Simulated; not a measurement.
# Ge (Fd-3m, 2 atoms in the cell): energy less the reference against volume, fitted and tested on a withheld row

System: Ge (Fd-3m, 2 atoms in the cell), 2 Ge in the cell. From the study “Ge (Fd-3m, 2 atoms in the cell): zone-centre modes under pressure”.

Method: DFT PBEsol, scalar-relativistic, plane waves, PAW; PAW set soft_1. Settings shared by all rows: cutoff 420 eV, Gaussian occupations. At volume ratio 1.04 and 1.06 the gap on the mesh is under 0.05 eV, where mesh and smearing no longer suit, so these members are left out. The PAW files were made for PBE; the program adapts parts of them to the functional of the run, but their partial waves stay those of PBE, an approximation that was not tested in this session. Only the zone centre was solved, so an instability at another wavevector cannot show here. The k mesh is shifted off Γ, so the gap on the mesh misses a band edge that lies there.

Each row is one cell with its response, relaxed at fixed volume as far as symmetry leaves anything free; energies are extrapolated to zero smearing, and E0 is that at rest; members with a gap under 0.05 eV are left out; shape and atoms are relaxed in each cell where symmetry leaves them free; all runs use 12×12×12 k points and Gaussian smearing of 0.015 eV.

The table, with one value held back:

| volume (Å³/atom) | energy less the reference (meV/atom) |
| --- | --- |
| 20.567 | ? |
| 21.024 | 36.20 |
| 21.481 | 19.54 |
| 21.938 | 8.34 |
| 22.395 | 2.00 |
| 22.624 | 0.49 |
| 22.852 | 0.00 |
| 23.309 | 1.86 |

**Question.** Fit the rows given and predict the energy less the reference at volume = 20.567 Å³/atom.

**Law.** Energy against volume follows the Birch–Murnaghan form, which is a polynomial in the Eulerian strain: third order, a cubic in t = (V/22.395)^(−2/3) − 1. In symbols, E = c0 + c1 t + c2 t² + c3 t³, with energy less the reference in meV/atom.

**Fit.** Least squares on 7 rows gives c0 = 2.0027, c1 = 300.41, c2 = 11319.6 and c3 = 4159.25.

| volume (Å³/atom) | t | computed | fit | computed − fit |
| --- | --- | --- | --- | --- |
| 21.024 | 0.043015 | 36.20 | 36.200 | 0.000 |
| 21.481 | 0.028169 | 19.54 | 19.540 | 0.000 |
| 21.938 | 0.01384 | 8.34 | 8.340 | 0.000 |
| 22.395 | 0 | 2.00 | 2.003 | -0.003 |
| 22.624 | -0.0067594 | 0.49 | 0.488 | 0.002 |
| 22.852 | -0.013377 | 0.00 | 0.000 | 0.000 |
| 23.309 | -0.026315 | 1.86 | 1.860 | 0.000 |

The slope vanishes at t = -0.01337, so the minimum lies at V = 22.395 × (1 + t)^(−3/2) = 22.85 Å³/atom. There B = V d²E/dV² = (4/9)(1 + t)² (d²E/dt²) / V = 67.7 GPa.

**Prediction.** At volume = 20.567 Å³/atom, t = 0.058409, so the law predicts 58.996 meV/atom. The computed value is 58.99 meV/atom, within one unit of its last digit of the prediction. The row lies beyond the fitted rows, so this is an extrapolation. The miss is of the size of the rounding of the printed values.

Wall times in the study that this comes from, which may hold more runs than are used here (PBEsol, Ge, 2 atoms, cutoff 420 eV), all on 4 threads of Arm Neoverse N1, shared host:

| run | k-mesh | runs | wall time |
| --- | --- | --- | --- |
| cell relaxation | 14×14×14 | 1 | 9.9 s |
| cell relaxation | 12×12×12 | 8 | 8.4 to 13 s each |
| DFPT phonons | 12×12×12 | 8 | 32 to 36 s each |

[Hosts, paths, dates, database ids (printed as entryN), source tags and the programs' standing remarks are cut or masked in the printed files.]
